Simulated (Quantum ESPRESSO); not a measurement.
# Monolayer MgCl2, strain +4 %: surface electronic structure, part 2 of 2

Aim: the bands that angle-resolved photoemission would see on monolayer MgCl2, strain +4 %, and the vacuum level.

Quantum ESPRESSO 7.5; DFT, PBEsol, plane waves, ultrasoft GBRV pseudopotentials, scalar-relativistic.

So far, gap on the k-mesh (eV): step 2 (relaxing the atoms) 5.18.

### Step 6. Bands by layer

The bands are solved at chosen points on the fixed potential, and their plane-wave coefficients give each state's share by layer.

bands.in reads:

```
&control
  calculation = 'bands'
  prefix = 'pes'
  outdir = './tmp'
  pseudo_dir = './pp'
  verbosity = 'high'
/
&system
  ibrav = 0
  nat = 3
  ntyp = 2
  ecutwfc = 40.0
  ecutrho = 200.0
  occupations = 'smearing'
  nbnd = 20
  smearing = 'fd'
  degauss = 0.00147
/
&electrons
  conv_thr = 1.8e-08
  mixing_beta = 0.3
  electron_maxstep = 120
  mixing_mode = 'local-TF'
  diago_full_acc = .true.
/
ATOMIC_SPECIES
Cl 35.4500 cl_pbesol_v1.4.uspp.F.UPF
Mg 24.3050 mg_pbesol_v1.4.uspp.F.UPF
CELL_PARAMETERS angstrom
 4.090822400 0.000000000 0.000000000
 0.000000000 4.090822400 0.000000000
 0.000000000 0.000000000 17.661941630
ATOMIC_POSITIONS crystal
Cl 0.000000000 0.500000000 0.568668350
Mg 0.500000000 0.500000000 0.500000000
Cl 0.500000000 0.000000000 0.431331650
K_POINTS crystal
48
 0.50000000 0.50000000 0.00000000 1
 0.47500000 0.47500000 0.00000000 1
 0.45000000 0.45000000 0.00000000 1
 0.42500000 0.42500000 0.00000000 1
 0.40000000 0.40000000 0.00000000 1
 0.37500000 0.37500000 0.00000000 1
 ! [... 40 more points ...]
 0.50000000 0.42857143 0.00000000 1
 0.50000000 0.46428571 0.00000000 1
```

On the command line:

```sh
$ OMP_NUM_THREADS=1 mpirun -n 4 pw.x -nk 4 -in bands.in > bands.out
```

The job ended after 31 s (4 MPI ranks of Arm Neoverse V2, shared host; 2 min of CPU time).

A(k,E), total over k along the path and E. Zero: valence-band maximum.

Values in eV⁻¹, 12 rows by 16 columns, each cell a mean:
```
0.13 0.00 0.05 0.63 0.90 0.82 0.81 0.82 0.80 0.76 0.79 0.78 0.50 0.01 0.00 0.13
0.02 0.00 0.01 0.02 0.31 0.80 0.82 0.81 0.68 0.13 0.04 0.03 0.02 0.01 0.00 0.02
0.01 0.01 0.01 0.01 0.02 0.04 0.07 0.06 0.03 0.02 0.01 0.01 0.01 0.01 0.01 0.01
0.01 0.01 0.01 0.01 0.02 0.02 0.02 0.02 0.02 0.02 0.02 0.02 0.01 0.01 0.01 0.01
0.02 0.02 0.02 0.03 0.03 0.03 0.03 0.03 0.03 0.03 0.03 0.03 0.03 0.02 0.02 0.02
0.08 0.08 0.10 0.11 0.13 0.14 0.14 0.14 0.13 0.13 0.12 0.12 0.11 0.10 0.08 0.08
1.73 1.93 2.17 2.31 2.37 2.38 2.37 2.38 2.37 2.33 2.34 2.34 2.31 2.24 1.99 1.74
2.38 2.18 1.95 1.82 2.00 2.42 2.47 2.43 2.05 1.81 1.78 1.78 1.80 1.88 2.13 2.38
0.83 0.89 0.92 0.91 0.65 0.22 0.15 0.19 0.59 0.85 0.88 0.86 0.87 0.89 0.88 0.83
0.15 0.10 0.07 0.05 0.04 0.03 0.03 0.03 0.04 0.05 0.06 0.07 0.07 0.08 0.11 0.15
0.02 0.02 0.02 0.02 0.02 0.01 0.01 0.01 0.02 0.02 0.02 0.02 0.02 0.02 0.02 0.02
0.01 0.01 0.01 0.01 0.01 0.01 0.01 0.01 0.01 0.01 0.01 0.01 0.01 0.01 0.01 0.01
```
Columns: k along the path (Å⁻¹) from 0 to 2.62; rows upwards: E (eV) from -6.36 to 7.04.

A(k,E), top over k along the path and E. Zero: valence-band maximum.

Values in eV⁻¹, 12 rows by 16 columns, each cell a mean:
```
0.04 0.00 0.02 0.19 0.30 0.30 0.30 0.32 0.34 0.09 0.07 0.07 0.05 0.00 0.00 0.04
0.01 0.00 0.00 0.01 0.10 0.24 0.25 0.23 0.14 0.02 0.00 0.00 0.00 0.00 0.00 0.01
0.00 0.00 0.00 0.00 0.01 0.01 0.02 0.02 0.01 0.00 0.00 0.00 0.00 0.00 0.00 0.00
0.00 0.00 0.00 0.00 0.01 0.01 0.01 0.01 0.01 0.00 0.00 0.00 0.00 0.00 0.00 0.00
0.01 0.01 0.01 0.01 0.01 0.01 0.01 0.01 0.01 0.01 0.01 0.01 0.01 0.01 0.01 0.01
0.03 0.03 0.03 0.04 0.04 0.05 0.05 0.05 0.05 0.05 0.05 0.05 0.05 0.04 0.03 0.03
0.55 0.61 0.70 0.75 0.78 0.78 0.78 0.78 0.78 0.81 0.85 0.86 0.85 0.81 0.67 0.56
0.75 0.69 0.61 0.56 0.61 0.74 0.75 0.73 0.51 0.32 0.26 0.25 0.28 0.38 0.59 0.74
0.25 0.27 0.28 0.27 0.20 0.07 0.05 0.06 0.27 0.42 0.44 0.43 0.42 0.38 0.30 0.25
0.04 0.03 0.02 0.01 0.01 0.01 0.01 0.01 0.01 0.02 0.03 0.03 0.03 0.03 0.04 0.04
0.01 0.01 0.01 0.01 0.00 0.00 0.00 0.00 0.01 0.01 0.01 0.01 0.01 0.01 0.01 0.01
0.00 0.00 0.00 0.00 0.00 0.00 0.00 0.00 0.00 0.00 0.00 0.00 0.00 0.00 0.00 0.00
```
Columns: k along the path (Å⁻¹) from 0 to 2.62; rows upwards: E (eV) from -6.36 to 7.04.

A(k,E), middle over k along the path and E. Zero: valence-band maximum.

Ten even steps from '_' (0.00 eV⁻¹) to '@' (0.74 eV⁻¹), each cell a mean:
```
____________--....................____::------::____________
______________..--..____________::----....__________________
__________________::--......::--..__________________________
______________________..::::________________________________
____________________________________________________________
____________________________________________________________
____________________________________________________________
____________________________________________________________
____________________________________________________________
____________________________________________________________
____________________________________________________________
......::::::::--------------================----::::::......
@@@@@@%%%%##****++++++++++++++++++++++++++****##%%%%@@@@@@@@
++++++++++++++++++****##############************++++++++++++
....::::::----==****++++==++++==--..............::::::::....
__....::------::________________..----------------::::....__
----::..__________________________________________....::----
____________________________________________________________
____________________________________________________________
____________________________________________________________
____________________________________________________________
____________________________________________________________
```
Columns: k along the path (Å⁻¹) from 0 to 2.62; rows upwards: E (eV) from -6.36 to 7.04.

Peaks of A(k,E) at the labelled points: for each region the eleven nearest the zero at most, each over 6 % of that point's highest, and the highest may be left out; weight and spread sum the levels within three half widths or 0.3 eV, so near peaks share levels. Peaks of the spectral function, the first 40 of 49 rows:

```csv
point,weight on,E (eV),A (1/eV),weight near the peak,rms spread of levels (eV)
M,total,-2.86,3.234,1,0
M,total,-1.6,3.483,1,0
M,total,-1.18,3.77,1,0
M,total,-0.78,6.698,2,0
M,total,-0.2,3.415,1,0
M,top,-2.86,0.951,0.293,0
M,top,-1.6,1.239,0.361,0
M,top,-1.18,1.185,0.317,0
M,top,-0.78,1.811,0.534,0
M,top,-0.2,1.26,0.376,0
M,middle,-2.86,0.622,0.193,0
M,middle,-1.6,0.318,0.081,0
M,middle,-1.18,0.658,0.165,0
M,middle,-0.78,1.98,0.609,0
M,middle,-0.2,0.278,0.067,0
Γ,total,-1.42,8.093,3,0.048
Γ,total,-0.52,3.567,1,0
Γ,total,-0.04,6.54,2,0
Γ,total,5.18,3.205,1,0
Γ,total,6.5,3.204,1,0
Γ,top,-1.42,2.525,0.919,0.047
Γ,top,-0.52,0.977,0.265,0
Γ,top,-0.04,2.33,0.717,0
Γ,top,5.18,0.964,0.3,0
Γ,top,6.5,1.182,0.37,0
Γ,middle,-1.48,1.549,0.607,0.051
Γ,middle,-0.52,0.951,0.284,0
Γ,middle,-0.04,0.626,0.182,0
Γ,middle,5.18,0.596,0.187,0
Γ,middle,6.5,0.304,0.094,0
X,total,-2.62,3.24,1,0
X,total,-1.44,3.97,2,0.098
X,total,-1.26,4,2,0.098
X,total,-0.6,3.59,1,0
X,total,-0.22,4.073,2,0.102
X,total,-0.04,3.933,2,0.102
X,total,6.58,3.169,1,0
X,top,-2.62,1.736,0.542,0
X,top,-1.46,0.808,0.245,0.01
X,top,-0.6,0.501,0.114,0
```

States with weight above 0.08 nearest the zero at M of the zone, within the window kept, -2.9 to 7.3 eV (levels that the program groups as degenerate share a row):

```csv
E (eV),"weight, total","weight, top","weight, middle"
-2.86,1.00,0.29,0.19
-1.60,1.00,0.36,0.08
-1.18,1.00,0.32,0.17
-0.78,2.00,0.53,0.61
-0.19,1.00,0.38,0.07
7.31,2.00,0.58,0.42
```

States with weight above 0.08 nearest the zero at Γ of the zone, within the window kept, -2.9 to 7.3 eV (levels that the program groups as degenerate share a row):

```csv
E (eV),"weight, total","weight, top","weight, middle"
-1.50,1.00,0.27,0.33
-1.40,2.00,0.65,0.28
-0.52,1.00,0.27,0.28
-0.04,2.00,0.72,0.18
5.18,1.00,0.30,0.19
6.50,1.00,0.37,0.09
```

States with weight above 0.08 nearest the zero at X of the zone, within the window kept, -2.9 to 7.3 eV (levels that the program groups as degenerate share a row):

```csv
E (eV),"weight, total","weight, top","weight, middle"
-2.62,1.00,0.54,0.19
-1.45,1.00,0.24,0.24
-1.25,1.00,0.00,0.13
-0.61,1.00,0.11,0.25
-0.22,1.00,0.29,0.17
-0.02,1.00,0.70,0.11
6.59,1.00,0.09,0.23
```

### Step 7. Outcome

```
ionisation potential          : 8.01 eV
electron affinity (Kohn–Sham) : 2.83 eV
```

**Reading.** The valence top of monolayer MgCl2, strain +4 % lies 8.01 eV below the vacuum and the lowest empty level 2.83 eV. The gap on the path is indirect, from a point between M and Γ to Γ. At 21.2 eV the valence spectrum has its highest listed peaks within 10.8 eV at 0.1 eV (Cl 3p), 0.6 eV (Cl 3p), 1.4 eV (Cl 3p) and 2.5 eV (Cl 3p). At 1486.7 eV the valence spectrum has its highest listed peaks within 13 eV at 1.4 eV (Cl 3p) and 12.5 eV (Cl 3s). The shell named is the one with most of the intensity, cross sections included, not always the one with most states there. In the main run, from 1486.7 eV towards hard X-rays the Cl 3s share grows by 25 points, as its cross section falls more slowly with photon energy than those of the shells it gains on. The structure comes from a computed Materials Project entry, not from a measurement. The strain counts from the parent's lattice, not from this functional's own. The affinity uses the Kohn–Sham gap, which is too small, so the true affinity is lower and the true ionisation potential usually higher.

[Logs are printed without paths, hosts, clocks, repeated set-up lines and the standing remarks that a program may print on its own settings, such as how far it seeks lower states.]

[Hosts, paths, dates, database ids (printed as entryN), source tags and the programs' standing remarks are cut or masked in the printed files.]

[Maps of the electrostatic potential energy from the unnamed code leave out the sawtooth potential of an applied field or a dipole correction, so their vacuum need not be flat; work functions include it.]
